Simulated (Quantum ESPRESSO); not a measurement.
# CeO2: deformation potentials from strained cells

Wanted: volume and shear deformation potentials of CeO2, with elastic constants from the same runs. The cell was relaxed beforehand at this level; its volume lies 3.5 % over that of the starting entry.

Main program and level: Quantum ESPRESSO 7.5; DFT PBE, scalar-relativistic, plane waves, SSSP efficiency pseudopotentials.

This is a report of a sequence of runs, with most program output left out.

### Step 1. The structure

It takes space group Fm-3m (No. 225, cubic). The conventional cell has a = 5.469 Å, b = 5.469 Å, c = 5.469 Å, α = 90.00°, β = 90.00°, γ = 90.00°. Nearest to Ce lie 8 O at 2.37 Å. Nearest to O lie 4 Ce at 2.37 Å. Farther neighbours and most contacts between anions are not listed.

### Step 2. Ground state

The self-consistent density of the unstrained cell, on which its band runs build.

Contents of scf.in:

```
&CONTROL
  calculation = 'scf'
  prefix      = 'x'
  outdir      = './tmp'
  pseudo_dir  = './pseudo'
  tprnfor     = .true.
  tstress     = .true.
/
&SYSTEM
  ibrav       = 0
  nat         = 3
  ntyp        = 2
  ecutwfc     = 60.0
  ecutrho     = 480.0
  occupations = 'fixed'
  nbnd        = 14
/
&ELECTRONS
  conv_thr         = 1.0d-12
  mixing_beta      = 0.7
  electron_maxstep = 100
/
ATOMIC_SPECIES
 Ce    140.1160  Ce.upf
 O      15.9990  O.upf
CELL_PARAMETERS angstrom
     0.000000000    2.734459419    2.734459419
     2.734459419    0.000000000    2.734459419
     2.734459419    2.734459419    0.000000000
ATOMIC_POSITIONS crystal
 Ce     0.000000000   0.000000000   0.000000000
 O      0.250000000   0.250000000   0.250000000
 O      0.750000000   0.750000000   0.750000000
K_POINTS automatic
 8 8 8 0 0 0
```

Launch:

```bash
$ OMP_NUM_THREADS=1 mpirun -n 4 pw.x -nk 4 -in scf.in > scf.out
```

Wall time 83 s (4 MPI ranks of Arm Neoverse V1, shared host); peak memory 0.2 GiB; 5.5 min of CPU time.

This step gave:

| Item | Value |
| --- | --- |
| free energy | -7698.6532 eV |
| energy per atom | -2566.2177 eV |
| volume per atom | 13.63 Å³ |
| pressure | -0.02600 GPa |
| gap on the ground-state mesh | 1.856 eV |

At this level the gap is 1.86 eV on the k-mesh of the self-consistent run, which can miss the band edges.

### Step 3. Effective masses

The curvature is taken from levels at small steps around each extremum, in 13 directions and at two step lengths.

Contents of bands.in:

```
&CONTROL
  verbosity = 'high'
  calculation = 'bands'
  prefix      = 'x'
  outdir      = './tmp'
  pseudo_dir  = './pseudo'
/
&SYSTEM
  nbnd = 21
  ibrav       = 0
  nat         = 3
  ntyp        = 2
  ecutwfc     = 60.0
  ecutrho     = 480.0
  occupations = 'fixed'
/
&ELECTRONS
  diago_full_acc = .true.
  diago_thr_init = 1.0d-9
  conv_thr         = 1.0d-12
  mixing_beta      = 0.7
  electron_maxstep = 100
/
ATOMIC_SPECIES
 Ce    140.1160  Ce.upf
 O      15.9990  O.upf
CELL_PARAMETERS angstrom
     0.000000000    2.734459419    2.734459419
     2.734459419    0.000000000    2.734459419
     2.734459419    2.734459419    0.000000000
ATOMIC_POSITIONS crystal
 Ce     0.000000000   0.000000000   0.000000000
 O      0.250000000   0.250000000   0.250000000
 O      0.750000000   0.750000000   0.750000000
K_POINTS crystal
 159
   0.000000000  0.000000000 -0.500000000 1
   0.000000000  0.017408109 -0.482591891 1
   0.017408109  0.000000000 -0.482591891 1
   0.017408109  0.017408109 -0.500000000 1
   0.012309392  0.012309392 -0.475381216 1
  -0.012309392  0.012309392 -0.500000000 1
   0.012309392  0.024618784 -0.487690608 1
  -0.012309392  0.000000000 -0.487690608 1
      [... 151 more points cut here ...]
```

Launch:

```bash
$ OMP_NUM_THREADS=1 mpirun -n 4 pw.x -nk 4 -in bands.in > bands.out
```

The job ended after 28 s (4 MPI ranks; peak memory 0.17 GiB; 1.8 min of CPU time).

This step gave:

- gap: 1.847 eV
- least direct gap at the extrema: 1.932 eV

Principal masses from central differences at 0.008 and 0.03 1/Å; none where several bands meet, where no mass tensor could be fitted or where the gap at the point is too small for a parabola; 0.04 and 0.08 1/Å away from Γ, extrapolated to zero step, since the plane-wave count jumps with k. Band extrema:

| band | point | k1 | k2 | k3 | valleys in the zone | degeneracy | E - E_VBM (eV) | direct gap there (eV) | m1 (m_e) | m2 (m_e) | m3 (m_e) | DOS mass of one valley (m_e) | conductivity mass (m_e) | non-parabolicity (1/eV) |
| --- | --- | --- | --- | --- | --- | --- | --- | --- | --- | --- | --- | --- | --- | --- |
| conduction | L | 0 | 0 | -0.5 | 4 | 1 | 1.847 | 2.624 | 1.46 | 11.6 | 11.6 | 5.79 | 3.49 | - |
| conduction | X | 0 | -0.5 | -0.5 | 3 | 1 | 1.886 | 2.458 | 2.68 | 2.68 | 9.75 | 4.13 | 3.54 | - |
| valence | Γ-K 0.71 | 0 | 0.2679 | -0.2679 | 12 | 1 | 0 | 1.932 | 1.1 | 1.43 | 2.09 | 1.48 | 1.43 | - |

The refined gap is 1.847 eV, 9 meV under the value on the ground-state mesh, which misses an extremum. Spin–orbit coupling is left out, and with these heavy atoms it can move the edges and change the masses.

### Step 4. Ground state of the strained cell: uniform, +1 %

Uniform scaling of the cell gives the volume potentials and the stiffness against it.

The cell differs from the one that the last finished run ended in (a 3.867 → 3.906 Å, b 3.867 → 3.906 Å, c 3.867 → 3.906 Å).

Edit scf.in of step 2 so:

```diff
@@ -18,3 +18,3 @@
 &ELECTRONS
-  conv_thr         = 1.0d-12
+  conv_thr         = 1.0d-10
   mixing_beta      = 0.7
@@ -26,5 +26,5 @@
 CELL_PARAMETERS angstrom
-     0.000000000    2.734459419    2.734459419
-     2.734459419    0.000000000    2.734459419
-     2.734459419    2.734459419    0.000000000
+     0.000000000    2.761804013    2.761804013
+     2.761804013    0.000000000    2.761804013
+     2.761804013    2.761804013    0.000000000
 ATOMIC_POSITIONS crystal
@@ -34,2 +34,2 @@
 K_POINTS automatic
- 8 8 8 0 0 0
+ 6 6 6 0 0 0
```

Launch:

```bash
$ OMP_NUM_THREADS=1 mpirun -n 4 pw.x -nk 4 -in scf.in > scf.out
```

Elapsed: 65 s, on 4 MPI ranks; peak memory 0.32 GiB.

The run ends at a pressure of -4.88 GPa.

### Step 5. Strained cell: uniform, +1 %

The levels at the band extrema in this cell.

Contents of bands.in:

```
&CONTROL
  verbosity = 'high'
  calculation = 'bands'
  prefix      = 'x'
  outdir      = './tmp'
  pseudo_dir  = './pseudo'
/
&SYSTEM
  nbnd = 18
  ibrav       = 0
  nat         = 3
  ntyp        = 2
  ecutwfc     = 60.0
  ecutrho     = 480.0
  occupations = 'fixed'
/
&ELECTRONS
  diago_full_acc = .true.
  diago_thr_init = 1.0d-9
  conv_thr         = 1.0d-10
  mixing_beta      = 0.7
  electron_maxstep = 100
/
ATOMIC_SPECIES
 Ce    140.1160  Ce.upf
 O      15.9990  O.upf
CELL_PARAMETERS angstrom
     0.000000000    2.761804013    2.761804013
     2.761804013    0.000000000    2.761804013
     2.761804013    2.761804013    0.000000000
ATOMIC_POSITIONS crystal
 Ce     0.000000000   0.000000000   0.000000000
 O      0.250000000   0.250000000   0.250000000
 O      0.750000000   0.750000000   0.750000000
K_POINTS crystal
 13
   0.000000000  0.500000000  0.000000000 1
   0.500000000  0.000000000  0.000000000 1
   0.000000000  0.000000000  0.500000000 1
   0.500000000  0.500000000  0.500000000 1
   0.000000000  0.500000000  0.500000000 1
   0.500000000  0.000000000  0.500000000 1
   0.500000000  0.500000000  0.000000000 1
   0.000000000 -0.267929099  0.267929099 1
  -0.267929099  0.000000000  0.267929099 1
  -0.267929099  0.267929099  0.000000000 1
  -0.267929099  0.464141802 -0.267929099 1
  -0.267929099 -0.267929099  0.464141802 1
   0.464141802 -0.267929099 -0.267929099 1
```

Launch:

```bash
$ OMP_NUM_THREADS=1 mpirun -n 4 pw.x -nk 4 -in bands.in > bands.out
```

It took 5 s on 4 MPI ranks; peak memory 0.32 GiB; 20 s of CPU time.

From the highest filled level of the list; bands 1 to 12 are filled. Levels at the listed points:

| k1 | k2 | k3 | band 10 (eV) | band 11 (eV) | band 12 (eV) | band 13 (eV) | band 14 (eV) | band 15 (eV) |
| --- | --- | --- | --- | --- | --- | --- | --- | --- |
| 0 | 0.5 | 0 | -1.15 | -0.7528 | -0.7528 | 1.764 | 1.918 | 1.918 |
| 0.5 | 0 | 0 | -1.15 | -0.7528 | -0.7528 | 1.764 | 1.918 | 1.918 |
| 0 | 0 | 0.5 | -1.15 | -0.7528 | -0.7528 | 1.764 | 1.918 | 1.918 |
| 0.5 | 0.5 | 0.5 | -1.15 | -0.7528 | -0.7528 | 1.764 | 1.918 | 1.918 |
| 0 | 0.5 | 0.5 | -0.6782 | -0.6782 | -0.5219 | 1.802 | 1.876 | 1.876 |
| 0.5 | 0 | 0.5 | -0.6782 | -0.6782 | -0.5219 | 1.802 | 1.876 | 1.876 |
| 0.5 | 0.5 | 0 | -0.6782 | -0.6782 | -0.5219 | 1.802 | 1.876 | 1.876 |
| 0 | -0.2679 | 0.2679 | -1.237 | -1.179 | 0 | 1.843 | 1.964 | 2.061 |
| -0.2679 | 0 | 0.2679 | -1.237 | -1.179 | 0 | 1.843 | 1.964 | 2.061 |
| -0.2679 | 0.2679 | 0 | -1.237 | -1.179 | 0 | 1.843 | 1.964 | 2.061 |
| -0.2679 | 0.4641 | -0.2679 | -1.237 | -1.179 | 0 | 1.843 | 1.964 | 2.061 |
| -0.2679 | -0.2679 | 0.4641 | -1.237 | -1.179 | 0 | 1.843 | 1.964 | 2.061 |
| 0.4641 | -0.2679 | -0.2679 | -1.237 | -1.179 | 0 | 1.843 | 1.964 | 2.061 |

### Step 6. Ground state of the strained cell: uniform, -1 %

The same strain reversed: the difference of the two runs gives the linear term.

The cell differs from the one that the last finished run ended in (a 3.906 → 3.828 Å, b 3.906 → 3.828 Å, c 3.906 → 3.828 Å).

Edit scf.in of step 4 so:

```diff
@@ -26,5 +26,5 @@
 CELL_PARAMETERS angstrom
-     0.000000000    2.761804013    2.761804013
-     2.761804013    0.000000000    2.761804013
-     2.761804013    2.761804013    0.000000000
+     0.000000000    2.707114825    2.707114825
+     2.707114825    0.000000000    2.707114825
+     2.707114825    2.707114825    0.000000000
 ATOMIC_POSITIONS crystal
```

Launch:

```bash
$ OMP_NUM_THREADS=1 mpirun -n 4 pw.x -nk 4 -in scf.in > scf.out
```

Elapsed: 42 s, on 4 MPI ranks; peak memory 0.32 GiB.

The run ends at a pressure of 5.59 GPa.

### Step 7. Strained cell: uniform, -1 %

Edit bands.in of step 5 so:

```diff
@@ -27,5 +27,5 @@
 CELL_PARAMETERS angstrom
-     0.000000000    2.761804013    2.761804013
-     2.761804013    0.000000000    2.761804013
-     2.761804013    2.761804013    0.000000000
+     0.000000000    2.707114825    2.707114825
+     2.707114825    0.000000000    2.707114825
+     2.707114825    2.707114825    0.000000000
 ATOMIC_POSITIONS crystal
```

Launch:

```bash
$ OMP_NUM_THREADS=1 mpirun -n 4 pw.x -nk 4 -in bands.in > bands.out
```

The job ended after 4.6 s (4 MPI ranks; peak memory 0.32 GiB; 18 s of CPU time).

From the highest filled level of the list; bands 1 to 12 are filled. Levels at the listed points:

| k1 | k2 | k3 | band 10 (eV) | band 11 (eV) | band 12 (eV) | band 13 (eV) | band 14 (eV) | band 15 (eV) |
| --- | --- | --- | --- | --- | --- | --- | --- | --- |
| 0 | 0.5 | 0 | -1.226 | -0.8018 | -0.8018 | 1.932 | 2.116 | 2.116 |
| 0.5 | 0 | 0 | -1.226 | -0.8018 | -0.8018 | 1.932 | 2.116 | 2.116 |
| 0 | 0 | 0.5 | -1.226 | -0.8018 | -0.8018 | 1.932 | 2.116 | 2.116 |
| 0.5 | 0.5 | 0.5 | -1.226 | -0.8018 | -0.8018 | 1.932 | 2.116 | 2.116 |
| 0 | 0.5 | 0.5 | -0.81 | -0.81 | -0.628 | 1.972 | 2.071 | 2.071 |
| 0.5 | 0 | 0.5 | -0.81 | -0.81 | -0.628 | 1.972 | 2.071 | 2.071 |
| 0.5 | 0.5 | 0 | -0.81 | -0.81 | -0.628 | 1.972 | 2.071 | 2.071 |
| 0 | -0.2679 | 0.2679 | -1.33 | -1.323 | 0 | 2.024 | 2.168 | 2.271 |
| -0.2679 | 0 | 0.2679 | -1.33 | -1.323 | 0 | 2.024 | 2.168 | 2.271 |
| -0.2679 | 0.2679 | 0 | -1.33 | -1.323 | 0 | 2.024 | 2.168 | 2.271 |
| -0.2679 | 0.4641 | -0.2679 | -1.33 | -1.323 | 0 | 2.024 | 2.168 | 2.271 |
| -0.2679 | -0.2679 | 0.4641 | -1.33 | -1.323 | 0 | 2.024 | 2.168 | 2.271 |
| 0.4641 | -0.2679 | -0.2679 | -1.33 | -1.323 | 0 | 2.024 | 2.168 | 2.271 |

### Step 8. Ground state of the strained cell: along z, +1 %

A stretch along z lowers the symmetry: it can split degenerate edges and shift valleys on the z axis against those on x and y.

The cell differs from the one that the last finished run ended in (a 3.828 → 3.886 Å, b 3.828 → 3.886 Å, c 3.828 → 3.867 Å, γ 60.0 → 59.7°).

Edit scf.in of step 6 so:

```diff
@@ -26,5 +26,5 @@
 CELL_PARAMETERS angstrom
-     0.000000000    2.707114825    2.707114825
-     2.707114825    0.000000000    2.707114825
-     2.707114825    2.707114825    0.000000000
+     0.000000000    2.734459419    2.761804013
+     2.734459419    0.000000000    2.761804013
+     2.734459419    2.734459419    0.000000000
 ATOMIC_POSITIONS crystal
```

Launch:

```bash
$ OMP_NUM_THREADS=1 mpirun -n 4 pw.x -nk 4 -in scf.in > scf.out
```

The job ended after 55 s (4 MPI ranks; peak memory 0.32 GiB).

The run ends at a pressure of -1.72 GPa.

### Step 9. Strained cell: along z, +1 %

Edit bands.in of step 7 so:

```diff
@@ -27,5 +27,5 @@
 CELL_PARAMETERS angstrom
-     0.000000000    2.707114825    2.707114825
-     2.707114825    0.000000000    2.707114825
-     2.707114825    2.707114825    0.000000000
+     0.000000000    2.734459419    2.761804013
+     2.734459419    0.000000000    2.761804013
+     2.734459419    2.734459419    0.000000000
 ATOMIC_POSITIONS crystal
```

Launch:

```bash
$ OMP_NUM_THREADS=1 mpirun -n 4 pw.x -nk 4 -in bands.in > bands.out
```

Run time: 5 s. Hardware: 4 MPI ranks; peak memory 0.32 GiB.

From the highest filled level of the list; bands 1 to 12 are filled. Levels at the listed points:

| k1 | k2 | k3 | band 10 (eV) | band 11 (eV) | band 12 (eV) | band 13 (eV) | band 14 (eV) | band 15 (eV) |
| --- | --- | --- | --- | --- | --- | --- | --- | --- |
| 0 | 0.5 | 0 | -1.182 | -0.7895 | -0.7626 | 1.812 | 1.972 | 1.978 |
| 0.5 | 0 | 0 | -1.182 | -0.7895 | -0.7626 | 1.812 | 1.972 | 1.978 |
| 0 | 0 | 0.5 | -1.182 | -0.7895 | -0.7626 | 1.812 | 1.972 | 1.978 |
| 0.5 | 0.5 | 0.5 | -1.182 | -0.7895 | -0.7626 | 1.812 | 1.972 | 1.978 |
| 0 | 0.5 | 0.5 | -0.8048 | -0.6724 | -0.5349 | 1.847 | 1.932 | 1.934 |
| 0.5 | 0 | 0.5 | -0.8048 | -0.6724 | -0.5349 | 1.847 | 1.932 | 1.934 |
| 0.5 | 0.5 | 0 | -0.7028 | -0.7028 | -0.616 | 1.856 | 1.93 | 1.93 |
| 0 | -0.2679 | 0.2679 | -1.274 | -1.213 | 0 | 1.895 | 2.022 | 2.12 |
| -0.2679 | 0 | 0.2679 | -1.274 | -1.213 | 0 | 1.895 | 2.022 | 2.12 |
| -0.2679 | 0.2679 | 0 | -1.276 | -1.27 | -0.0212 | 1.893 | 2.025 | 2.123 |
| -0.2679 | 0.4641 | -0.2679 | -1.274 | -1.213 | 0 | 1.895 | 2.022 | 2.12 |
| -0.2679 | -0.2679 | 0.4641 | -1.276 | -1.27 | -0.0212 | 1.893 | 2.025 | 2.123 |
| 0.4641 | -0.2679 | -0.2679 | -1.274 | -1.213 | 0 | 1.895 | 2.022 | 2.12 |

### Step 10. Ground state of the strained cell: along z, -1 %

The cell differs from the one that the last finished run ended in (a 3.886 → 3.848 Å, b 3.886 → 3.848 Å, α 60.2 → 59.8°, β 60.2 → 59.8°, γ 59.7 → 60.3°).

Edit scf.in of step 8 so:

```diff
@@ -26,4 +26,4 @@
 CELL_PARAMETERS angstrom
-     0.000000000    2.734459419    2.761804013
-     2.734459419    0.000000000    2.761804013
+     0.000000000    2.734459419    2.707114825
+     2.734459419    0.000000000    2.707114825
      2.734459419    2.734459419    0.000000000
```

Launch:

```bash
$ OMP_NUM_THREADS=1 mpirun -n 4 pw.x -nk 4 -in scf.in > scf.out
```

Run time: 54 s. Hardware: 4 MPI ranks; peak memory 0.32 GiB; 3.6 min of CPU time.

The run ends at a pressure of 1.76 GPa.

### Step 11. Strained cell: along z, -1 %

Edit bands.in of step 9 so:

```diff
@@ -27,4 +27,4 @@
 CELL_PARAMETERS angstrom
-     0.000000000    2.734459419    2.761804013
-     2.734459419    0.000000000    2.761804013
+     0.000000000    2.734459419    2.707114825
+     2.734459419    0.000000000    2.707114825
      2.734459419    2.734459419    0.000000000
```

Launch:

```bash
$ OMP_NUM_THREADS=1 mpirun -n 4 pw.x -nk 4 -in bands.in > bands.out
```

Elapsed: 4.9 s, on 4 MPI ranks; peak memory 0.32 GiB; 19 s of CPU time.

From the highest filled level of the list; bands 1 to 12 are filled. Levels at the listed points:

| k1 | k2 | k3 | band 10 (eV) | band 11 (eV) | band 12 (eV) | band 13 (eV) | band 14 (eV) | band 15 (eV) |
| --- | --- | --- | --- | --- | --- | --- | --- | --- |
| 0 | 0.5 | 0 | -1.215 | -0.8149 | -0.7858 | 1.86 | 2.03 | 2.036 |
| 0.5 | 0 | 0 | -1.215 | -0.8149 | -0.7858 | 1.86 | 2.03 | 2.036 |
| 0 | 0 | 0.5 | -1.215 | -0.8149 | -0.7858 | 1.86 | 2.03 | 2.036 |
| 0.5 | 0.5 | 0.5 | -1.215 | -0.8149 | -0.7858 | 1.86 | 2.03 | 2.036 |
| 0 | 0.5 | 0.5 | -0.8353 | -0.6975 | -0.6333 | 1.902 | 1.986 | 1.989 |
| 0.5 | 0 | 0.5 | -0.8353 | -0.6975 | -0.6333 | 1.902 | 1.986 | 1.989 |
| 0.5 | 0.5 | 0 | -0.803 | -0.803 | -0.5488 | 1.893 | 1.991 | 1.991 |
| 0 | -0.2679 | 0.2679 | -1.314 | -1.307 | -0.0225 | 1.946 | 2.084 | 2.184 |
| -0.2679 | 0 | 0.2679 | -1.314 | -1.307 | -0.0225 | 1.946 | 2.084 | 2.184 |
| -0.2679 | 0.2679 | 0 | -1.312 | -1.249 | 0 | 1.948 | 2.081 | 2.182 |
| -0.2679 | 0.4641 | -0.2679 | -1.314 | -1.307 | -0.0225 | 1.946 | 2.084 | 2.184 |
| -0.2679 | -0.2679 | 0.4641 | -1.312 | -1.249 | 0 | 1.948 | 2.081 | 2.182 |
| 0.4641 | -0.2679 | -0.2679 | -1.314 | -1.307 | -0.0225 | 1.946 | 2.084 | 2.184 |

### Step 12. Ground state of the strained cell: shear along [111], +1 %

A shear along [111] gives the trigonal potential and C44. The ions follow it, since the sublattices can shift against each other.

The cell differs from the one that the last finished run ended in (a 3.848 → 3.906 Å, b 3.848 → 3.906 Å, c 3.867 → 3.906 Å, α 59.8 → 58.7°, β 59.8 → 58.7°, γ 60.3 → 58.7°).

Contents of relax.in:

```
&CONTROL
  calculation   = 'relax'
  prefix        = 'x'
  outdir        = './tmp'
  pseudo_dir    = './pseudo'
  tprnfor       = .true.
  tstress       = .true.
  forc_conv_thr = 1.5d-04
  etot_conv_thr = 1.0d-06
  nstep         = 40
/
&SYSTEM
  ibrav       = 0
  nat         = 3
  ntyp        = 2
  ecutwfc     = 60.0
  ecutrho     = 480.0
  occupations = 'fixed'
  nbnd        = 14
/
&ELECTRONS
  conv_thr         = 1.0d-10
  mixing_beta      = 0.7
  electron_maxstep = 100
/
&IONS
/
ATOMIC_SPECIES
 Ce    140.1160  Ce.upf
 O      15.9990  O.upf
CELL_PARAMETERS angstrom
     0.054689188    2.761804013    2.761804013
     2.761804013    0.054689188    2.761804013
     2.761804013    2.761804013    0.054689188
ATOMIC_POSITIONS crystal
 Ce     0.000000000   0.000000000   0.000000000
 O      0.250000000   0.250000000   0.250000000
 O      0.750000000   0.750000000   0.750000000
K_POINTS automatic
 6 6 6 0 0 0
```

Launch:

```bash
$ OMP_NUM_THREADS=1 mpirun -n 4 pw.x -nk 4 -in relax.in > relax.out
```

Wall time 1.8 min (4 MPI ranks); peak memory 0.32 GiB.

### Step 13. Strained cell: shear along [111], +1 %

Edit bands.in of step 11 so:

```diff
@@ -2,6 +2,6 @@
   verbosity = 'high'
-  calculation = 'bands'
-  prefix      = 'x'
-  outdir      = './tmp'
-  pseudo_dir  = './pseudo'
+  calculation   = 'bands'
+  prefix        = 'x'
+  outdir        = './tmp'
+  pseudo_dir    = './pseudo'
 /
@@ -27,9 +27,9 @@
 CELL_PARAMETERS angstrom
-     0.000000000    2.734459419    2.707114825
-     2.734459419    0.000000000    2.707114825
-     2.734459419    2.734459419    0.000000000
+     0.054689188    2.761804013    2.761804013
+     2.761804013    0.054689188    2.761804013
+     2.761804013    2.761804013    0.054689188
 ATOMIC_POSITIONS crystal
  Ce     0.000000000   0.000000000   0.000000000
- O      0.250000000   0.250000000   0.250000000
- O      0.750000000   0.750000000   0.750000000
+ O      0.249719292   0.249719292   0.249719292
+ O      0.750280708   0.750280708   0.750280708
 K_POINTS crystal
```

Launch:

```bash
$ OMP_NUM_THREADS=1 mpirun -n 4 pw.x -nk 4 -in bands.in > bands.out
```

The job ended after 5.1 s (4 MPI ranks; peak memory 0.32 GiB).

From the highest filled level of the list; bands 1 to 12 are filled. Levels at the listed points:

| k1 | k2 | k3 | band 10 (eV) | band 11 (eV) | band 12 (eV) | band 13 (eV) | band 14 (eV) | band 15 (eV) |
| --- | --- | --- | --- | --- | --- | --- | --- | --- |
| 0 | 0.5 | 0 | -1.2 | -0.827 | -0.6937 | 1.861 | 2.027 | 2.028 |
| 0.5 | 0 | 0 | -1.2 | -0.827 | -0.6937 | 1.861 | 2.027 | 2.028 |
| 0 | 0 | 0.5 | -1.2 | -0.827 | -0.6937 | 1.861 | 2.027 | 2.028 |
| 0.5 | 0.5 | 0.5 | -1.16 | -0.8073 | -0.8073 | 1.841 | 2.014 | 2.014 |
| 0 | 0.5 | 0.5 | -0.834 | -0.6517 | -0.566 | 1.893 | 1.977 | 1.986 |
| 0.5 | 0 | 0.5 | -0.834 | -0.6517 | -0.566 | 1.893 | 1.977 | 1.986 |
| 0.5 | 0.5 | 0 | -0.834 | -0.6517 | -0.566 | 1.893 | 1.977 | 1.986 |
| 0 | -0.2679 | 0.2679 | -1.321 | -1.212 | -0.0019 | 1.948 | 2.071 | 2.176 |
| -0.2679 | 0 | 0.2679 | -1.321 | -1.212 | -0.0019 | 1.948 | 2.071 | 2.176 |
| -0.2679 | 0.2679 | 0 | -1.321 | -1.212 | -0.0019 | 1.948 | 2.071 | 2.176 |
| -0.2679 | 0.4641 | -0.2679 | -1.275 | -1.238 | 0 | 1.934 | 2.072 | 2.165 |
| -0.2679 | -0.2679 | 0.4641 | -1.275 | -1.238 | 0 | 1.934 | 2.072 | 2.165 |
| 0.4641 | -0.2679 | -0.2679 | -1.275 | -1.238 | 0 | 1.934 | 2.072 | 2.165 |

### Step 14. Ground state of the strained cell: shear along [111], -1 %

The opposite sign, so that central differences cancel the even orders.

The cell differs from the one that the last finished run ended in (a 3.906 → 3.829 Å, b 3.906 → 3.829 Å, c 3.906 → 3.829 Å, α 58.7 → 61.3°, β 58.7 → 61.3°, γ 58.7 → 61.3°).

Edit relax.in of step 12 so:

```diff
@@ -31,5 +31,5 @@
 CELL_PARAMETERS angstrom
-     0.054689188    2.761804013    2.761804013
-     2.761804013    0.054689188    2.761804013
-     2.761804013    2.761804013    0.054689188
+    -0.054689188    2.707114825    2.707114825
+     2.707114825   -0.054689188    2.707114825
+     2.707114825    2.707114825   -0.054689188
 ATOMIC_POSITIONS crystal
```

Launch:

```bash
$ OMP_NUM_THREADS=1 mpirun -n 4 pw.x -nk 4 -in relax.in > relax.out
```

Run time: 1.7 min. Hardware: 4 MPI ranks; peak memory 0.32 GiB; 6.9 min of CPU time.

(Continued in part 2 of 2.)

[Launcher and loader lines and one remark on files are left out of these logs.]

[Logs are printed without paths, hosts, clocks, repeated set-up lines and the standing remarks that a program may print on its own settings, such as how far it seeks lower states.]

[Hosts, paths, dates, database ids (printed as entryN), source tags and the programs' standing remarks are cut or masked in the printed files.]
